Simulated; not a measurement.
# Screening in ZnGeN2 (Pna2_1)

Wanted: ε∞ of ZnGeN2 (Pna2_1) from perturbation theory, a sum over states and the RPA step of G0W0, with cost.

Method: linear response on LDA, plane waves, PAW.

This is a report of a sequence of runs, with most program output left out.

### Step 1. Starting point

Symmetry: Pna2_1, No. 33, orthorhombic system. The conventional cell has a = 5.454 Å, b = 6.441 Å, c = 5.194 Å, α = 90.00°, β = 90.00°, γ = 90.00°. Zn has 4 N at 2.03 to 2.05 Å nearest. Ge has 4 N at 1.86 to 1.87 Å nearest. Nearest to N lie 2 Ge at 1.86 to 1.87 Å and 2 Zn at 2.03 to 2.04 Å. N has 2 Ge at 1.87 Å and 2 Zn at 2.04 to 2.05 Å nearest. Farther neighbours and most contacts between anions are not listed.

Coordinates:

```xyz
16
Lattice="5.4540 0.0000 0.0000 0.0000 6.4410 0.0000 0.0000 0.0000 5.1940" Properties=species:S:1:pos:R:3 pbc="T T T"
Zn    0.4600    4.0248   -0.0027
Zn    4.9940    2.4162    2.5943
Zn    2.2670    0.8043    2.5943
Zn    3.1870    5.6367   -0.0027
Ge    0.4205    0.8079   -0.0011
Ge    5.0335    5.6331    2.5959
Ge    2.3065    4.0284    2.5959
Ge    3.1475    2.4126   -0.0011
N     0.3640    0.7147    1.8685
N     5.0900    5.7263    4.4655
N     2.3630    3.9352    4.4655
N     3.0910    2.5058    1.8685
N     0.5278    4.1182    2.0309
N     4.9262    2.3228    4.6279
N     2.1992    0.8977    4.6279
N     3.2548    5.5433    2.0309
```

Geometry: measured cell, ions relaxed with LDA. The runs that relaxed it are not among those shown.

### Step 2. Response to a homogeneous field

ε∞ sets how strongly the crystal screens. Perturbation theory gives it with local fields and without a sum over empty bands.

This step: dielectric response by perturbation theory, LDA, plane waves, PAW; PAW set soft_1.

File input.yaml:

```yaml
crystal:
  lattice:
    - [5.454, 0.0, 0.0]
    - [0.0, 6.441, 0.0]
    - [0.0, 0.0, 5.194]
  atoms:
    - { symbol: Zn, position: [0.0843486068, 0.6248769667, -0.0005275035] }
    - { symbol: Zn, position: [0.9156513932, 0.3751230333, 0.4994724965] }
    - { symbol: Zn, position: [0.4156513932, 0.1248769667, 0.4994724965] }
    - { symbol: Zn, position: [0.5843486068, 0.8751230333, -0.0005275035] }
    - { symbol: Ge, position: [0.0770975227, 0.1254331051, -0.0002109322] }
    - { symbol: Ge, position: [0.9229024773, 0.8745668949, 0.4997890678] }
    - { symbol: Ge, position: [0.4229024773, 0.6254331051, 0.4997890678] }
    - { symbol: Ge, position: [0.5770975227, 0.3745668949, -0.0002109322] }
    - { symbol: "N", position: [0.0667369332, 0.1109544762, 0.3597355491] }
    - { symbol: "N", position: [0.9332630668, 0.8890455238, 0.8597355491] }
    - { symbol: "N", position: [0.4332630668, 0.6109544762, 0.8597355491] }
    - { symbol: "N", position: [0.5667369332, 0.3890455238, 0.3597355491] }
    - { symbol: "N", position: [0.0967660613, 0.6393794508, 0.3910028866] }
    - { symbol: "N", position: [0.9032339387, 0.3606205492, 0.8910028866] }
    - { symbol: "N", position: [0.4032339387, 0.1393794508, 0.8910028866] }
    - { symbol: "N", position: [0.5967660613, 0.8606205492, 0.3910028866] }
kpoints:
  mp_grid: { grid: [4, 4, 4] }
hamiltonian:
  xc: lda
  pseudopotentials: { kind: paw, paw: { folder: soft_1 }, xc_functional: pbe }
scf:
  occupations: { method: fixed }
dielectric: {}
```

The run is started by

```console
> dft run input.yaml --threads 3 --pin off --max-ram 92160MiB --backend cuda --events-out ev --progress --plain --runs-dir out --devices 1 --max-vram 13GiB
```

Elapsed: 2.6 min, on 1 × NVIDIA H100 80GB HBM3 (shared by 6 runs) with 3 threads of AMD EPYC 7R13 (Zen 3), shared host; peak memory 12 GiB.

This step gave:

- stated error of ε∞: 0.018

One over ε∞ averages 0.17, under the quarter of exact exchange in PBE0, which by this rule of thumb may open the gap too far.

High-frequency dielectric tensor:

```
6.00 0.00 0.00
0.00 5.96 0.00
0.00 0.00 6.10
```

Born effective charge (e), principal values of the symmetric part by kind of site:

| atom | atoms with these values | low | middle | high | mean |
| --- | --- | --- | --- | --- | --- |
| Zn1 | 4 | 1.84 | 2.01 | 2.04 | 1.96 |
| Ge5 | 4 | 3.06 | 3.20 | 3.29 | 3.18 |
| N9 | 4 | -3.12 | -2.41 | -2.18 | -2.57 |
| N13 | 4 | -3.02 | -2.47 | -2.24 | -2.58 |

In full for Zn1:

```
 1.86  0.10  0.00
 0.01  1.99  0.07
-0.06 -0.03  2.04
```

### Step 3. Independent-particle spectrum

The independent-particle spectrum shows where the oscillator strength lies, before excitons and local fields.

This step: independent-particle optics on LDA, plane waves, PAW; PAW set soft_1.

input.yaml, as its differences from that of step 2:

```diff
@@ -29,2 +29,4 @@
   occupations: { method: fixed }
-dielectric: {}
+  n_extra_bands: 125
+output:
+  optics: { e_range: [0, 25], de: 0.1, sigma: 0.2 }
```

Wall time 2.2 min (1 × NVIDIA H100 80GB HBM3 (shared by 6 runs) with 3 threads); peak memory 4 GiB.

This step gave:

* ε∞ without local fields (xx, yy, zz): 6.256, 6.231, 6.347
* electrons in the f-sum (xx, yy, zz): 68.33, 68.35, 68.34
* bands in the explicit sum (the static value is completed to all bands): 197

The sum gives ε∞ = 6.26, 6.23 and 6.35 without local fields.

The ε₂ has structure finer than the step of the table below, so its rows give means over 1 eV, whole bins alone (the curve runs from 0 to 25 eV). Peaks (eV: height): xx 7.5: 7.48; yy 5.7: 6.98, 7.5: 7.28, 8.9: 7.44, 10.7: 6.84; zz 5.6: 8.54, 10.0: 6.69.

Independent particles, no local fields, Gaussian width 0.2 eV. ε₂ against photon energy; means over each step:

| photon energy (eV) | xx | yy | zz |
| --- | --- | --- | --- |
| 1 | 1.8e-4 | 3.9e-5 | 2.4e-5 |
| 2 | 0.582 | 0.492 | 0.514 |
| 3 | 1.32 | 1.32 | 1.47 |
| 4 | 1.85 | 1.88 | 2.06 |
| 5 | 5.00 | 4.80 | 5.06 |
| 6 | 6.42 | 6.51 | 7.44 |
| 7 | 6.32 | 6.31 | 6.27 |
| 8 | 6.80 | 6.81 | 6.09 |
| 9 | 6.77 | 7.13 | 6.19 |
| 10 | 6.47 | 6.08 | 6.36 |
| 11 | 5.36 | 5.88 | 6.23 |
| 12 | 3.78 | 3.77 | 4.15 |
| 13 | 2.90 | 2.88 | 2.65 |
| 14 | 2.03 | 2.06 | 1.88 |
| 15 | 1.51 | 1.39 | 1.40 |
| 16 | 1.13 | 1.05 | 1.10 |
| 17 | 0.751 | 0.733 | 0.790 |
| 18 | 0.633 | 0.651 | 0.661 |
| 19 | 0.561 | 0.537 | 0.535 |
| 20 | 0.502 | 0.479 | 0.479 |
| 21 | 0.460 | 0.450 | 0.429 |
| 22 | 0.405 | 0.400 | 0.372 |
| 23 | 0.374 | 0.373 | 0.395 |
| 24 | 0.327 | 0.344 | 0.378 |

Independent particles, no local fields, Gaussian width 0.2 eV. The loss function by photon energy; read off at these points:

| photon energy (eV) | xx | yy | zz |
| --- | --- | --- | --- |
| 1.0 | 0 | 0 | 0 |
| 2.0 | 0.0118 | 0.00873 | 0.00803 |
| 3.0 | 0.0257 | 0.0255 | 0.0268 |
| 4.0 | 0.0261 | 0.0276 | 0.0295 |
| 5.0 | 0.0605 | 0.0507 | 0.0439 |
| 6.0 | 0.0833 | 0.0928 | 0.0993 |
| 7.0 | 0.102 | 0.0970 | 0.123 |
| 8.0 | 0.131 | 0.120 | 0.148 |
| 9.0 | 0.142 | 0.132 | 0.140 |
| 10.0 | 0.151 | 0.165 | 0.147 |
| 11.0 | 0.161 | 0.154 | 0.151 |
| 12.0 | 0.226 | 0.218 | 0.186 |
| 13.0 | 0.251 | 0.259 | 0.250 |
| 14.0 | 0.328 | 0.281 | 0.306 |
| 15.0 | 0.402 | 0.417 | 0.427 |
| 16.0 | 0.489 | 0.506 | 0.550 |
| 17.0 | 0.687 | 0.741 | 0.729 |
| 18.0 | 1.19 | 1.17 | 1.08 |
| 19.0 | 1.58 | 1.67 | 1.71 |
| 20.0 | 2.00 | 2.14 | 2.09 |
| 21.0 | 2.07 | 2.11 | 2.25 |
| 21.5 | 2.16 | 2.13 | 2.36 |
| 21.7 | 2.17 | 2.18 | 2.29 |
| 21.8 | 2.17 | 2.18 | 2.22 |
| 22.0 | 2.09 | 2.07 | 2.04 |
| 23.0 | 1.89 | 1.79 | 1.64 |
| 24.0 | 1.45 | 1.40 | 1.43 |
| 25.0 | 1.04 | 1.12 | 1.29 |

Independent particles, no local fields, Gaussian width 0.2 eV. The ε₁ by photon energy:

```
photon energy (eV)       xx       yy       zz
                 0     6.17     6.15     6.26
                 1     6.36     6.32     6.45
                 2     7.30     7.29     7.51
                 3     7.05     7.10     7.28
                 4     7.89     7.81     7.90
                 5     7.75     8.67     9.32
                 6     5.98     5.29     4.57
                 7     4.78     5.04     3.48
                 8     2.84     3.58     2.05
                 9     1.81     1.24     2.13
                10    0.292    0.769    0.929
                11    -1.91    -1.85    -1.13
                12    -1.44    -1.78    -2.30
                13    -1.75    -1.66    -1.91
                14    -1.45    -1.76    -1.63
                15    -1.22    -1.19    -1.15
                16    -1.02   -0.985   -0.889
                17   -0.727   -0.674   -0.682
                18   -0.358   -0.356   -0.413
                19   -0.204   -0.192   -0.170
                20  -0.0101  -0.0130  -0.0399
                21   0.0881    0.102   0.0763
                22    0.181    0.193    0.216
                23    0.239    0.262    0.289
                24    0.344    0.356    0.348
                25    0.454    0.433    0.387
```

### Step 4. RPA screening from the G0W0 run

G0W0 replaces the xc potential by the self-energy, built once from these orbitals. Only a window of levels is corrected, while the sums run over the empty bands that the input names. This step takes PAW set soft_1 files.

This step: G0W0 on LDA, plane waves, PAW; PAW set soft_1.

input.yaml, as its differences from that of step 3:

```diff
@@ -23,3 +23,3 @@
 kpoints:
-  mp_grid: { grid: [4, 4, 4] }
+  mp_grid: { grid: [4, 2, 4] }
 hamiltonian:
@@ -29,4 +29,7 @@
   occupations: { method: fixed }
-  n_extra_bands: 125
-output:
-  optics: { e_range: [0, 25], de: 0.1, sigma: 0.2 }
+gw:
+  n_empty_bands: 1000
+  ecut_chi: 180.0
+  qp_bands: [v4, c4]
+  qp_kpoints: band_edges
+  screening: { model: contour_deformation }
```

The job ended after 3.5 min (1 × NVIDIA H100 80GB HBM3 (shared by 6 runs) with 3 threads; peak memory 5.1 GiB).

This step gave:

```yaml
bands_summed: 1072
rpa_eps_infinity_on_this_mesh_eigenvalues: 6.201, 6.266, 6.621
plane_waves_in_the_screening_matrix: 979
g0w0_gap_on_the_mesh: 3.056 eV
k_of_the_valence_top: 0, 0, 0
k_of_the_conduction_bottom: 0, 0, 0
starting_gap_on_the_mesh: 1.837 eV
least_direct_g0w0_gap_on_the_computed_points: 3.056 eV
```

The gap on the mesh goes from 1.84 eV to 3.06 eV, a correction of +1.22 eV. Between the two edge states, bare exchange in place of the xc potential would open the gap by 8.37 eV, and correlation takes back 7.15 eV.

Mean over the mesh in bins of 0.25 1/Å. The static inverse dielectric function, diagonal by length of q+G:

length of q+G (Å⁻¹), static inverse dielectric function, diagonal and a bar from the least value:
```
     0.30      0.194 
     0.53      0.235 ##
     0.76      0.281 ###
     1.02      0.343 ######
     1.26      0.404 ########
     1.53      0.469 ##########
     1.75      0.522 #############
     2.01      0.579 ###############
     2.26      0.632 #################
     2.52      0.683 ###################
     2.76      0.724 ####################
     3.01      0.760 ######################
     3.26      0.792 #######################
     3.50      0.819 ########################
     3.75      0.843 #########################
     4.00      0.865 ##########################
     4.25      0.883 ##########################
     4.50      0.900 ###########################
     4.75      0.915 ############################
     5.00      0.928 ############################
     5.25      0.939 ############################
     5.50      0.949 #############################
     5.75      0.958 #############################
     6.00      0.965 #############################
     6.25      0.971 ##############################
     6.50      0.976 ##############################
     6.75      0.980 ##############################
```

### Step 5. The values together

Times are wall times on 1 × NVIDIA H100 80GB HBM3 (shared by 6 runs) with 3 threads of AMD EPYC 7R13 (Zen 3), shared host, good to a factor of about two.

```
                                          method                             mesh  ε∞, low  middle  high  mean     time
perturbation theory (local fields and xc kernel)  4×4×4 (response on 1440 points)     5.96    6.00  6.10  6.02  2.6 min
               sum over states (no local fields)                            4×4×4     6.23    6.26  6.35  6.28  2.2 min
           RPA with local fields, on the GW mesh                            4×2×4     6.20    6.27  6.62  6.36  3.5 min
```

### Step 6. What came out

| Item | Value |
| --- | --- |
| perturbation theory (local fields and xc kernel) | 5.96, 6.00, 6.10 |
| sum over states (no local fields) | 6.23, 6.26, 6.35 |
| RPA with local fields, on the GW mesh | 6.20, 6.27, 6.62 |

**Reading.** Mean Born effective charge: Zn1 1.96, Ge5 3.18, N9 -2.57, N13 -2.58 e. The ε₂ (xx) has its highest peak at 7.5 eV. The loss function (xx) has its highest peak at 21.7 eV. The sum without local fields gives 6.28 in the mean against 6.02 by perturbation theory; local fields lower ε∞ and the xc kernel gives part of it back, though the sum also carries the error of its own mesh. The RPA values on the 4×2×4 mesh average 1.06 times those of perturbation theory (means 6.36 and 6.02). Without the xc kernel RPA should lie a little lower; it lies higher here. Perturbation theory sums its response on a denser mesh of its own, so the coarser sum of the GW run is the likely cause. LDA usually puts the gap too low, which tends to raise ε∞. Ions are clamped, so the lattice part of the static constant is not in these numbers.

[Paths, hosts, dates, memory and timing lines, banners, echoed tables and standing remarks are left out of the program output.]

[Logs are printed without paths, hosts, clocks, repeated set-up lines and the standing remarks that a program may print on its own settings, such as how far it seeks lower states.]

[Runs of the session that timed out or met a known fault of the program may be left out.]

[Cells called generated may have been cut or substituted from an entry of the Crystallography Open Database or the Materials Project.]

[Hosts, paths, dates, database ids (printed as entryN), source tags and the programs' standing remarks are cut or masked in the printed files.]
